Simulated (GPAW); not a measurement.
**Second-order optical response of Se**

How strongly does Se double the frequency of light?

Main program and level: GPAW 26.7.0; DFT, PBE, plane-wave PAW (GPAW data sets), scalar-relativistic, independent-particle second-harmonic generation.

## Step 1: The structure

Symmetry: P3_221, No. 154, trigonal system. The conventional cell has a = 4.355 Å, b = 4.355 Å, c = 4.949 Å, α = 90.00°, β = 90.00°, γ = 120.00°. Se has 2 Se at 2.32 Å nearest.

Structure file:

```cif
data_structure
_symmetry_space_group_name_H-M 'P3_221'
_symmetry_Int_Tables_number 154
_cell_length_a 4.3552
_cell_length_b 4.3552
_cell_length_c 4.9494
_cell_angle_alpha 90.000
_cell_angle_beta 90.000
_cell_angle_gamma 120.000
_cell_volume 81.30
loop_
_atom_site_label
_atom_site_type_symbol
_atom_site_symmetry_multiplicity
_atom_site_Wyckoff_symbol
_atom_site_fract_x
_atom_site_fract_y
_atom_site_fract_z
_atom_site_occupancy
Se1 Se 3 b 0.78300 0.78300 0.50000 1
```

## Step 2: Ground state

First the ground state: is it a metal or has it a gap?

This step: DFT, PBE, plane-wave PAW (GPAW data sets), scalar-relativistic, ground state (GPAW 26.7.0).

gs.py

```python
from ase import Atoms
from ase.dft.bandgap import bandgap
from gpaw import GPAW, PW, FermiDirac

atoms = Atoms(['Se', 'Se', 'Se'],
              cell=[[4.355170000000, 0.000000000000, 0.000000000000],
                    [-2.177585000000, 3.771687857800, 0.000000000000],
                    [0.000000000000, 0.000000000000, 4.949450000000]],
              scaled_positions=[[0.783000000000, 0.783000000000, 0.500000000000],
                                [0.000000000000, 0.217000000000, 0.833333333333],
                                [0.217000000000, 0.000000000000, 0.166666666667]],
              pbc=[True, True, True])
atoms.calc = GPAW(mode=PW(450), xc='PBE', kpts={'size': (6, 6, 5), 'gamma': True},
                  occupations=FermiDirac(0.05), maxiter=150, txt='gs.txt')
print('energy (eV)', atoms.get_potential_energy())
print('Fermi level (eV)', atoms.calc.get_fermi_level())
print('valence electrons', atoms.calc.get_number_of_electrons())
print('gap (eV)', bandgap(atoms.calc, output=None)[0])
print('direct gap (eV)', bandgap(atoms.calc, direct=True, output=None)[0])
atoms.calc.write('gs.gpw')
```

Command:

```console
$ OMP_NUM_THREADS=1 python gs.py
```

Numbers of over 12 decimals in the logs are rounded to 6 here.

Output:

```text
__  _  _
 | _ |_)|_||  |
 |__||  | ||/\| - 26.7.0

Versions:
  Python: 3.12.14
  ASE:    3.29.0
  Numpy:  2.5.5
  Scipy:  1.18.1
  Libxc:  7.0.0

Input parameters:
  mode=PW(ecut=450.000000),
  kpts=MonkhorstPack(size=(6, 6, 5), gamma=True),
  maxiter=150,
  occupations=Occupations(name='fermi-dirac', width=0.05, fixmagmom=False),
  xc=XC(name='PBE')

Diagonalizing LCAO Hamiltonian
Converting LCAO to pw mode

       Se
[...]
|         10 |         6.623 |     0.000 |
|         11 |         7.016 |     0.000 |

Gap: 1.440 eV
Transition (v -> c):
  (s=0, k=51, n=8, [0.50, 0.33, 0.40]) -> (s=0, k=38, n=9, [0.33, 0.33, 0.40])
Direct/indirect transitions are different
Direct gap: 1.460 eV
Transition at: (s=0, k=38, n=8, [0.33, 0.33, 0.40])

--- standard output ---
energy (eV) -10.316338
Fermi level (eV) 5.197966
valence electrons 18.0
gap (eV) 1.440093
direct gap (eV) 1.459575
[key lines of the parts left out:]
Converged in 9 steps
Free energy:     -10.316338
dipole moment: (-8.017607, -13.886902, 0.000055)  # |e|*Ang
```

Run time: 16 s. Hardware: 1 thread of Arm Neoverse V2, shared host; peak memory 0.17 GiB.

Read-outs, printed or worked out from the files:

* energy: -10.32 eV
* Fermi energy: 5.198 eV
* gap on the k-mesh: 1.440 eV
* direct gap on the mesh: 1.460 eV
* electrons: 18

There is a gap, 1.44 eV on this mesh (points off the mesh can give less).

## Step 3: Momentum matrix elements

First the matrix elements, on the mesh without point-group folding.

This step: DFT, PBE, plane-wave PAW (GPAW data sets), scalar-relativistic, bands at fixed density, momentum matrix elements (GPAW 26.7.0).

nlo.py

```python
from ase.dft.bandgap import bandgap
from gpaw import GPAW, FermiDirac
from gpaw.nlopt.matrixel import make_nlodata

calc = GPAW('gs.gpw').fixed_density(kpts={'size': (8, 8, 6), 'gamma': False}, nbands=28, convergence={'bands': 22},
                                    occupations=FermiDirac(0.001), symmetry={'point_group': False, 'time_reversal': True}, txt='nlo.txt')
print('gap (eV)', bandgap(calc, output=None)[0])
print('direct gap (eV)', bandgap(calc, direct=True, output=None)[0])
print('top band over the Fermi level (eV)', min(calc.get_eigenvalues(kpt=k)[21] for k in range(len(calc.get_ibz_k_points()))) - calc.get_fermi_level())
calc.write('nlo.gpw', mode='all')
make_nlodata('nlo.gpw', ni=0, nf=22).write('mml.npz')
```

Command:

```console
$ OMP_NUM_THREADS=1 python nlo.py
```

Output:

```text
Diagonalizing LCAO Hamiltonian
Converting LCAO to pw mode
convergence criteria:
- Maximum integral of absolute [eigenst]ate change: 4e-08 eV^2 / valence electron
maximum number of iterations: 150

SCF iterations
|iter     |      energy | eigst |  dens |
|iter:   1||             | +2.19 |       |
|iter:   2||             | +0.89 |       |
|iter:   3||             | -0.85 |       |
[...]
|iter:   7||             | -6.39 |       |
|iter:   8||             | -7.38 |       |
|iter:   9||             | -8.06c|       |
SCF steps: 9
  __  _  _
 | _ |_)|_||  |
[...]
Versions:
  Python: 3.12.14
  ASE:    3.29.0
  Numpy:  2.5.5
  Scipy:  1.18.1
  Libxc:  7.0.0

Input parameters:
  mode=PW(ecut=450.000000),
  convergence={'bands': 22},
  gpts=array([24, 24, 25]),
  kpts=MonkhorstPack(size=(8, 8, 6), gamma=False),
  maxiter=150,
  nbands=28,
  occupations=Occupations(name='fermi-dirac', width=0.001, fixmagmom=False),
  parallel={},
  symmetry=Symmetry(point_group=False),
  xc=XC(name='PBE')

--- standard output ---
gap (eV) 1.294195
direct gap (eV) 1.385179
top band over the Fermi level (eV) 12.000509
At least 0.01 GB of memory is required on master.
Calculating momentum matrix elements for spin channel 0.
6.335403s |----------------------------------------| Time: 3.170s
```

It took 2.1 min on 1 thread; peak memory 0.38 GiB.

Read-outs, printed or worked out from the files:

* direct gap on the mesh: 1.385 eV

## Step 4: Second-harmonic generation

χ(2) couples two photons to one and vanishes in a crystal with a centre of inversion.

This step: DFT, PBE, plane-wave PAW (GPAW data sets), scalar-relativistic, independent-particle second-harmonic generation (GPAW 26.7.0).

shg.py

```python
import numpy as np
from gpaw.mpi import world
from gpaw.nlopt.basic import NLOData
from gpaw.nlopt.shg import get_shg

nlodata = NLOData.load('mml.npz', comm=world)
w = np.linspace(0.05, 6, 121)
for pol in ['xxx', 'xyz']:
    x = get_shg(nlodata, freqs=w, eta=0.05, pol=pol, eshift=0, gauge='lg', out_name=f'shg_{pol}.npy')
    np.savetxt(f'shg_{pol}.txt', np.c_[w, x[1].real * 1e12, x[1].imag * 1e12], fmt='%.5g', header='eV, Re and Im chi(2) in pm/V')
```

Command:

```console
$ OMP_NUM_THREADS=1 python shg.py
```

Output:

```text

--- standard output ---
Calculating SHG spectrum (in 1 cores).
Calculation in the lg gauge for element xxx.
At least 25.52 MB of memory is required.
18.111511s |----------------------------------------| Time: 8.974s

Calculating SHG spectrum (in 1 cores).
Calculation in the lg gauge for element xyz.
At least 25.52 MB of memory is required.
18.244217s |----------------------------------------| Time: 9.103s
```

It took 19 s on 1 thread; peak memory 0.1 GiB.

Read-outs, printed or worked out from the files:

| Quantity | Value |
| --- | --- |
| largest chi(2) component at low energy | 339.3 pm/V |
| largest chi(2) at a resonance | 1327 pm/V |

The |χ(2)(−2ω;ω,ω)| by pump photon energy:

```
pump photon energy (eV)  xxx (pm/V)  xyz (pm/V)
                   0.25         365        35.2
                   0.50         480         151
                   0.75        1295        1300
                   1.00         467         591
                   1.25         655         293
                   1.50         768         168
                   1.75         486         202
                   2.00         600        44.0
                   2.25         769         184
                   2.50         849         216
                   2.75         497         131
                   3.00         258         112
                   3.25         252         255
                   3.50         207         146
                   3.75         187         140
                   4.00         178         172
                   4.25         234        93.7
                   4.50         208         104
                   4.75        68.4         134
                   5.00        95.2        73.4
                   5.25        77.8        53.7
                   5.50        10.1        60.6
                   5.75        31.8        29.1
                   6.00        85.0        17.9
```

## Step 5: Broadening in the shift current, 0.2 eV

This step: DFT, PBE, plane-wave PAW (GPAW data sets), scalar-relativistic, independent-particle shift current (GPAW 26.7.0).

shift.py

```python
import numpy as np
from gpaw.mpi import world
from gpaw.nlopt.basic import NLOData
from gpaw.nlopt.shift import get_shift

nlodata = NLOData.load('mml.npz', comm=world)
w = np.linspace(0.0, 8, 121)
for pol in ['xxx', 'xyz']:
    x = get_shift(nlodata, freqs=w, eta=0.2, pol=pol, eshift=0, Etol=0.01, out_name=f'shift_{pol}.npy')
    np.savetxt(f'shift_{pol}.txt', np.c_[w, x[1].real * 1e6], fmt='%.5g', header='eV, sigma in uA/V^2')
```

Command:

```console
$ OMP_NUM_THREADS=1 python shift.py
```

Output:

```text

--- standard output ---
Calculating shift current (in 1 cores).
Calculation for element xxx.
At least 25.52 MB of memory is required.
0.541122s |----------------------------------------| Time: 0.235s

Calculating shift current (in 1 cores).
Calculation for element xyz.
At least 25.52 MB of memory is required.
0.604294s |----------------------------------------| Time: 0.287s
```

Elapsed: 1.1 s, on 1 thread; peak memory 0.1 GiB.

Read-outs, printed or worked out from the files:

| Quantity | Value |
| --- | --- |
| largest shift conductivity in size | 32.55 uA/V² |

Shift-current conductivity against photon energy; values in uA/V²:

```
photon energy (eV)     xxx       xyz
              0.00       0         0
              0.25  -0.236  -0.00901
              0.50  -0.509  -0.00961
              0.75  -0.870    0.0262
              1.00   -1.40     0.232
              1.25   -2.27      1.37
              1.50   -10.3     0.772
              1.75   -13.2     -6.37
              2.00   -9.31     -7.80
              2.25   -11.4     -4.42
              2.50   -19.1     -4.07
              2.75   -29.7     -3.20
              3.00   -32.2      3.05
              3.25   -28.8      9.94
              3.50   -25.7      6.61
              3.75   -24.1      1.99
              4.00   -21.1      1.44
              4.25   -19.2     0.104
              4.50   -17.8     -1.63
              4.75   -13.3     -2.60
              5.00   -7.82     -1.15
              5.25   -4.59    -0.191
              5.50   -2.61     0.307
              5.75  -0.860   -0.0489
              6.00   0.547     0.344
              6.25    1.18      1.08
              6.50    1.74      2.79
              6.75    3.05      3.02
              7.00    4.26      1.42
              7.25    5.13     0.562
              7.50    5.22     0.852
              7.75    6.66     0.901
              8.00    6.14     0.260
```

## Step 6: Summary of results

| Property | Result |
| --- | --- |
| largest chi(2) component at low energy (second-harmonic generation, xxx) | 339 pm/V |
| largest shift conductivity in size (broadening in the shift current, 0.2 eV) | 32.6 uA/V² |

The largest component at low energy is 339 pm/V; the highest resonance of the components run reaches 1327 pm/V on the program's fine grid, a height that hangs on mesh and broadening. Heights and fine structure depend on the k-mesh and the broadening typed. These are independent-particle sums without local fields or excitons, and a gap that is too small makes χ(2) too large. Second-order sums converge slowly in k, and this mesh is coarse, so single components can be off by a large factor. Besides steps told in other documents, this task had 1 run with a known fault of program or setting; those not told in a step above aren't shown.

[Machine, clock and banner lines and Python warnings are left out of the logs.]

[Logs are printed without paths, hosts, clocks, repeated set-up lines and the standing remarks that a program may print on its own settings, such as how far it seeks lower states.]

[Hosts, paths, dates, database ids (printed as entryN), source tags and the programs' standing remarks are cut or masked in the printed files.]
